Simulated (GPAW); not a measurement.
**How the form of the self-energy moves the gap of GaAs (P6_3mc)**

Aim: compare treatments of exchange, screening and correlation for the gap of GaAs (P6_3mc).

Method: LDA and many-body steps on it, plane waves, in GPAW 26.7.0.

## Step 1: The starting structure

Symmetry: P6_3mc, No. 186, hexagonal system. The conventional cell has a = 3.994 Å, b = 3.994 Å, c = 6.586 Å, α = 90.00°, β = 90.00°, γ = 120.00°. Nearest to Ga lie 4 As at 2.45 to 2.46 Å. As has 4 Ga at 2.45 to 2.46 Å nearest. Farther neighbours are not listed.

Coordinates:

```cif
data_structure
_symmetry_space_group_name_H-M 'P6_3mc'
_symmetry_Int_Tables_number 186
_cell_length_a 3.9936
_cell_length_b 3.9936
_cell_length_c 6.5861
_cell_angle_alpha 90.000
_cell_angle_beta 90.000
_cell_angle_gamma 120.000
_cell_volume 90.97
loop_
_atom_site_label
_atom_site_type_symbol
_atom_site_symmetry_multiplicity
_atom_site_Wyckoff_symbol
_atom_site_fract_x
_atom_site_fract_y
_atom_site_fract_z
_atom_site_occupancy
Ga1 Ga 2 b 0.33333 0.66667 0.00000 1
As1 As 2 b 0.33333 0.66667 0.37402 1
```

The cell and positions are those that the Materials Project relaxed with its own functionals (PBE, PBE+U or r2SCAN), kept fixed. This is not the form that GaAs usually takes at ambient conditions.

## Step 2: Empty states on the mesh, 3×3×2 mesh, 216 bands

This step: GPAW 26.7.0; DFT, LDA, plane waves, PAW.

The sums over transitions need many empty states on a uniform mesh; this step solves for them.

File run.py:

```python
import json
import numpy as np
from gpaw.mpi import world
from gpaw import GPAW

calc = GPAW('gs.gpw').fixed_density(kpts={'size': (3, 3, 2), 'gamma': True},
    parallel={'domain': 1, 'band': 1},
    txt='nscf.txt')
calc.diagonalize_full_hamiltonian(nbands=216)
calc.write('full.gpw', mode='all')
res = {}
kpts = calc.get_ibz_k_points()
res['kpts'] = kpts
res['eigenvalues'] = [calc.get_eigenvalues(kpt=k) for k in range(len(kpts))]
res['n_electrons'] = calc.get_number_of_electrons()

if world.rank == 0:
    with open('result.json', 'w') as f:
        json.dump(res, f, default=lambda x: x.tolist())
```

Launch:

```sh
$ mpirun -n 4 gpaw python run.py
```

Numbers of over 12 decimals in the logs are rounded to 6 here.

The log of the run:

```text
Diagonalizing LCAO Hamiltonian
Converting LCAO to pw mode
convergence criteria:
- Maximum integral of absolute [eigenst]ate change: 4e-08 eV^2 / valence electron
maximum number of iterations: 100

SCF iterations
|iter     |     time |      energy | eigst |  dens |
|iter:   1|  |             | +0.29 |       |
|iter:   2|  |             | -1.47 |       |
|iter:   3|  |             | -3.07 |       |
|iter:   4|  |             | -4.18 |       |
|iter:   5|  |             | -5.43 |       |
|iter:   6|  |             | -6.39 |       |
|iter:   7|  |             | -7.50c|       |
SCF steps: 7
  __  _  _
 | _ |_)|_||  |
 |__||  | ||/\| - 26.7.0

Input parameters:
  mode=PW(ecut=450.000000),
  convergence={'density': 1e-06, 'bands': -3},
  gpts=array([20, 20, 35]),
  kpts=MonkhorstPack(size=(3, 3, 2), gamma=True),
  maxiter=100,
  nbands=16,
  occupations=Occupations(name='fermi-dirac', width=0.001, fixmagmom=False),
  parallel={'domain': 1, 'band': 1},
  xc=XC(name='LDA')
Matrix size: 1967x1967
# Writing to full.gpw (mode='all')
  [... matrices ...]

timing:  # [seconds]
  Total: 26.172  # ━━━━━━━━━━━━━━━━━━━━━━━━━━━━━━━━━━━━━━━━━━━━━━━━━━━━━━━━━━
```

It took 31 s on 4 MPI ranks of Arm Neoverse N1, shared host; peak memory 1.6 GiB; 2.1 min of CPU time.

This step gave:

| Quantity | Value |
| --- | --- |
| gap | 0.3115 eV |
| k of the valence top | 0, 0, 0 |
| k of the conduction bottom | 0, 0, 0 |
| least direct gap | 0.3115 eV |
| k points computed | 6 |
| lowest point of the top converged band, above the valence top | 90.4217 eV |

On this mesh the gap is 0.312 eV.

## Step 3: G0W0, Godby-Needs plasmon pole

Now the one-shot GW correction: screening in the RPA, then the self-energy of the levels asked for.

This step: G0W0 with a vertex from the rALDA kernel on LDA, plane waves, PAW.

File run.py:

```python
import json
import numpy as np
from gpaw.mpi import world
from gpaw.response.g0w0 import G0W0

gw = G0W0('full.gpw',
    filename='gw',
    kpts=[0],
    bands=(6, 10),
    ecut=100,
    nbands=206,
    integrate_gamma='WS',
    ppa=True,
    xc='rALDA',
    fxc_mode=None,
    fxc_modes=['GWP', 'GWS', 'GWG'],
    do_GW_too=True)
gw.calculate()
res = {mode: {k: v for k, v in r.items() if k != 'sigma_eskwn'}
       for mode, r in gw.all_results.items()}

if world.rank == 0:
    with open('result.json', 'w') as f:
        json.dump(res, f, default=lambda x: x.tolist())
```

Launch:

```sh
$ mpirun -n 4 gpaw python run.py
```

The log of the run:

```text
Using integrator: PointIntegrator
FrequencyGridDescriptor(from 0.000+0.000j to 0.000+27.211j eV, 2 points)
Nonperiodic BCs:  [False False False]
Using integrator: PointIntegrator
FrequencyGridDescriptor(from 0.000+0.000j to 0.000+27.211j eV, 2 points)
Nonperiodic BCs:  [False False False]
  ___  _ _ _
 |   || | | |
 | | || | | |
 |__ ||_____|
 |___|

BZ k-points: Symmetries present (total): 6

  [... matrices ...]
18 k-points: 3 x 3 x 2 Monkhorst-Pack grid + [0.000000,0.000000,1/4]
6 k-points in the irreducible part of the Brillouin zone
       k-points in crystal coordinates                weights
   0:     0.00000000    0.00000000    0.00000000          1/18
   1:     0.00000000    0.00000000    0.50000000          1/18
   2:     0.33333333    0.00000000    0.00000000          6/18
   3:     0.33333333    0.00000000    0.50000000          6/18
   4:     0.33333333    0.33333333    0.00000000          2/18
   5:     0.33333333    0.33333333    0.50000000          2/18

Distributing spins, k-points and bands (1 x 1 x 4) over 4 processes
Number of blocks: 1

Quasi particle states:
k-points (IBZ indices): [0]
Band range: (6, 10)
  [... matrices ...]
Computational parameters:
Plane wave cut-off: 100 eV
Number of bands: 206
Coulomb cutoff: None
Broadening: 0.1 eV

fxc modes: GW, GWG, GWP, GWS
Kernel: rALDA
Using Godby-Needs plasmon-pole approximation:
  Fitting energy: i*E0, E0 = 1.000 Hartree
Summing all q:

Calculating screened Coulomb potential
No Coulomb truncation
FrequencyGridDescriptor(from 0.000+0.000j to 0.000+27.211j eV, 2 points)
Removing empty qpoint cache files...

Calculating chi0 body with:
    Ground state adapter containing:
    Number of spins: 1
    Number of kpoints: 18
    Number of irreducible kpoints: 6
    Number of completely occupied states: 8
    Number of partially occupied states: 8
    Occupied states memory: 1.708984375 M / cpu

    Linear response parametrization:
    q_c: [0.0, 0.0, 0.0]
    Number of frequency points: 2
    Planewave cutoff: 100.0
    Number of bands: 206
    Number of planewaves: 209
    Broadening (eta): 1e-06
    comm.size: 4
    kncomm.size: 4
    blockcomm.size: 1

    Memory estimate of potentially large arrays:
        chi0_wGG: 1.333038 M / cpu
Integrating chi0 body.

Symmetries of q_c:
    Direct symmetries (Uq -> q): 6
    Indirect symmetries (TUq -> q): 6
In total 12 allowed symmetries.

  [... matrices ...]
6 groups of equivalent kpoints. 66.666667% reduction.

Integral kind: response function
Integrating chi0 head and wings.

Symmetries of q_c:
    Direct symmetries (Uq -> q): 6
    Indirect symmetries (TUq -> q): 6
In total 12 allowed symmetries.

  [... matrices ...]
6 groups of equivalent kpoints. 66.666667% reduction.

Integral kind: response function wings
Calculating rALDA kernel at 100.0 eV cutoff
q point 0 complete
q point 1 complete
q point 2 complete
q point 3 complete
q point 4 complete
q point 5 complete

Calculating chi0 body with:
    Ground state adapter containing:
    Number of spins: 1
    Number of kpoints: 18
    Number of irreducible kpoints: 6
[... the further q-points ...]

Results:
f:      Occupation numbers
eps:     KS-eigenvalues [eV]
vxc:     KS vxc [eV]
exx:     Exact exchange [eV]
sigma:   Self-energies [eV]
dsigma:  Self-energy derivatives
Z:       Renormalization factors
qp:      QP-energies [eV]

k-point 0 (0): (0.000, 0.000, 0.000)                GWP
band       f     eps     vxc     exx   sigma  dsigma       Z      qp
                                                                  GWP
   6   1.000   4.644 -15.253 -16.772   1.289  -0.288   0.776   4.466
   7   1.000   4.644 -15.253 -16.772   1.289  -0.288   0.776   4.466
   8   0.000   4.956 -16.677 -11.890  -3.469  -0.274   0.785   5.990
   9   0.000   5.239 -13.847  -9.165  -3.809  -0.273   0.786   5.924
                                                                  GWS
   6   1.000   4.644 -15.253 -16.772   1.739  -0.252   0.799   4.820
   7   1.000   4.644 -15.253 -16.772   1.739  -0.252   0.799   4.820
[...]
GWG
[...]
GW
[...]
7   1.000   4.644 -15.253 -16.772   1.357  -0.274   0.785   4.517
   8   0.000   4.956 -16.677 -11.890  -3.371  -0.261   0.793   6.079
   9   0.000   5.239 -13.847  -9.165  -3.697  -0.259   0.794   6.021
```

Run time: 4.7 min. Hardware: 4 MPI ranks; peak memory 4.7 GiB; 19 min of CPU time.

This step gave:

| Quantity | Value |
| --- | --- |
| gap with the vertex in the polarisability | 1.459 eV |
| gap with the vertex in the self-energy | 1.540 eV |
| gap with the vertex in both | 1.495 eV |
| G0W0 gap on the points computed | 1.504 eV |
| least direct G0W0 gap on the computed points | 1.504 eV |
| Z at the valence top | 0.7851 |
| Z at the conduction bottom | 0.7945 |
| starting gap on the mesh | 0.3115 eV |
| k of the valence top | 0, 0, 0 |
| k of the conduction bottom | 0, 0, 0 |

The gap on the mesh goes from 0.31 eV to 1.50 eV, a correction of +1.19 eV.

## Step 4: G0W0 with rALDA vertex

run.py: that of step 3 with these lines changed.

```diff
@@ -9,4 +9,4 @@
     bands=(6, 10),
-    ecut=100,
-    nbands=206,
+    ecut=60,
+    nbands=96,
     integrate_gamma='WS',
@@ -14,5 +14,3 @@
     xc='rALDA',
-    fxc_mode=None,
-    fxc_modes=['GWP', 'GWS', 'GWG'],
-    do_GW_too=True)
+    fxc_mode='GWG')
 gw.calculate()
```

Launch:

```sh
$ mpirun -n 4 gpaw python run.py
```

The log of the run:

```text
Using integrator: PointIntegrator
FrequencyGridDescriptor(from 0.000+0.000j to 0.000+27.211j eV, 2 points)
Nonperiodic BCs:  [False False False]
Using integrator: PointIntegrator
FrequencyGridDescriptor(from 0.000+0.000j to 0.000+27.211j eV, 2 points)
Nonperiodic BCs:  [False False False]
  ___  _ _ _
 |   || | | |
 | | || | | |
 |__ ||_____|
 |___|

BZ k-points: Symmetries present (total): 6

  [... matrices ...]
18 k-points: 3 x 3 x 2 Monkhorst-Pack grid + [0.000000,0.000000,1/4]
6 k-points in the irreducible part of the Brillouin zone
       k-points in crystal coordinates                weights
   0:     0.00000000    0.00000000    0.00000000          1/18
   1:     0.00000000    0.00000000    0.50000000          1/18
   2:     0.33333333    0.00000000    0.00000000          6/18
   3:     0.33333333    0.00000000    0.50000000          6/18
   4:     0.33333333    0.33333333    0.00000000          2/18
   5:     0.33333333    0.33333333    0.50000000          2/18

Distributing spins, k-points and bands (1 x 1 x 4) over 4 processes
Number of blocks: 1

Quasi particle states:
k-points (IBZ indices): [0]
Band range: (6, 10)
  [... matrices ...]
Computational parameters:
Plane wave cut-off: 60 eV
Number of bands: 96
Coulomb cutoff: None
Broadening: 0.1 eV

fxc modes: GWG
Kernel: rALDA
Using Godby-Needs plasmon-pole approximation:
  Fitting energy: i*E0, E0 = 1.000 Hartree
Summing all q:

Calculating screened Coulomb potential
No Coulomb truncation
FrequencyGridDescriptor(from 0.000+0.000j to 0.000+27.211j eV, 2 points)
Removing empty qpoint cache files...

Calculating chi0 body with:
    Ground state adapter containing:
    Number of spins: 1
    Number of kpoints: 18
    Number of irreducible kpoints: 6
    Number of completely occupied states: 8
    Number of partially occupied states: 8
    Occupied states memory: 1.708984375 M / cpu

    Linear response parametrization:
    q_c: [0.0, 0.0, 0.0]
    Number of frequency points: 2
    Planewave cutoff: 60.0
    Number of bands: 96
    Number of planewaves: 99
    Broadening (eta): 1e-06
    comm.size: 4
    kncomm.size: 4
    blockcomm.size: 1

    Memory estimate of potentially large arrays:
        chi0_wGG: 0.299103 M / cpu
Integrating chi0 body.

Symmetries of q_c:
    Direct symmetries (Uq -> q): 6
    Indirect symmetries (TUq -> q): 6
In total 12 allowed symmetries.

  [... matrices ...]
6 groups of equivalent kpoints. 66.666667% reduction.

Integral kind: response function
Integrating chi0 head and wings.

Symmetries of q_c:
    Direct symmetries (Uq -> q): 6
    Indirect symmetries (TUq -> q): 6
In total 12 allowed symmetries.

  [... matrices ...]
6 groups of equivalent kpoints. 66.666667% reduction.

Integral kind: response function wings
Calculating rALDA kernel at 60.0 eV cutoff
q point 0 complete
q point 1 complete
q point 2 complete
q point 3 complete
q point 4 complete
q point 5 complete

Calculating chi0 body with:
    Ground state adapter containing:
    Number of spins: 1
    Number of kpoints: 18
    Number of irreducible kpoints: 6
[... the further q-points ...]

Results:
f:      Occupation numbers
eps:     KS-eigenvalues [eV]
vxc:     KS vxc [eV]
exx:     Exact exchange [eV]
sigma:   Self-energies [eV]
dsigma:  Self-energy derivatives
Z:       Renormalization factors
qp:      QP-energies [eV]

k-point 0 (0): (0.000, 0.000, 0.000)                GWG
band       f     eps     vxc     exx   sigma  dsigma       Z      qp
                                                                  GWG
   6   1.000   4.644 -15.253 -16.772   1.878  -0.259   0.794   4.930
   7   1.000   4.644 -15.253 -16.772   1.878  -0.259   0.794   4.930
   8   0.000   4.956 -16.677 -11.890  -2.963  -0.249   0.801   6.415
   9   0.000   5.239 -13.847  -9.165  -3.253  -0.245   0.803   6.387
```

Run time: 70 s. Hardware: 4 MPI ranks; peak memory 3.1 GiB; 4.6 min of CPU time.

Numbers from this step:

* quasiparticle gap on the points computed: 1.457 eV
* least direct quasiparticle gap on the computed points: 1.457 eV
* Z at the valence top: 0.7944
* Z at the conduction bottom: 0.8034
* starting gap on the mesh: 0.3115 eV
* k of the valence top: 0, 0, 0
* k of the conduction bottom: 0, 0, 0

Against G0W0 in GPAW (3×3×2 mesh, 206 bands, screening to 100 eV, Godby-Needs plasmon pole), the gap moves by −0.047 eV.

## Step 5: Side by side

Times are wall times on 4 MPI ranks of Arm Neoverse N1, shared host, good to a factor of about two.

| run | mesh | bands | screening cutoff (eV) | DFT gap (eV) | gap on the mesh (eV) | direct (eV) | time |
| --- | --- | --- | --- | --- | --- | --- | --- |
| G0W0, Godby-Needs plasmon pole | 3×3×2 | 206 | 100 | 0.312 | 1.504 | 1.504 | 4.7 min |
| G0W0 with rALDA vertex | 3×3×2 | 96 | 60 | 0.312 | 1.457 | 1.457 | 70 s |

## Step 6: What came out

| Item | Value |
| --- | --- |
| G0W0, Godby-Needs plasmon pole | 1.504 eV |
| G0W0 with rALDA vertex | 1.457 eV |
| known limits | not at the basis limit; no spin-orbit coupling; coarse k mesh |

In words: G0W0 with rALDA vertex: −0.047 eV against G0W0, Godby-Needs plasmon pole, at other bands or cutoff, so not like for like. With the rALDA kernel as a vertex the gap is 1.46 eV (in the polarisability), 1.54 eV (in the self-energy) and 1.50 eV (in both), against 1.50 eV without. Bands and cutoff are finite, so the gap is not at the basis limit. The miss can reach some tenths of an eV and take either sign; the mesh is an error of its own. These stock PAW sets were not made for GW; the filled d or f shell of As and Ga lies in the frozen core, which bears on start and correction. In the G0W0 runs levels were corrected at 1 k point alone, so a gap called «on the mesh» is the least over those, and an edge elsewhere would be missed. The 3×3×2 mesh is coarse for this cell, which bears on the long-range parts of exchange and screening. The many-body steps are scalar-relativistic: spin-orbit coupling is not in them.

[Paths, hosts, dates, memory and timing lines, banners, echoed tables and standing remarks are left out of the program output.]

[Logs are printed without paths, hosts, clocks, repeated set-up lines and the standing remarks that a program may print on its own settings, such as how far it seeks lower states.]

[Runs of the session that timed out or met a known fault of the program may be left out.]

[Hosts, paths, dates, database ids (printed as entryN), source tags and the programs' standing remarks are cut or masked in the printed files.]
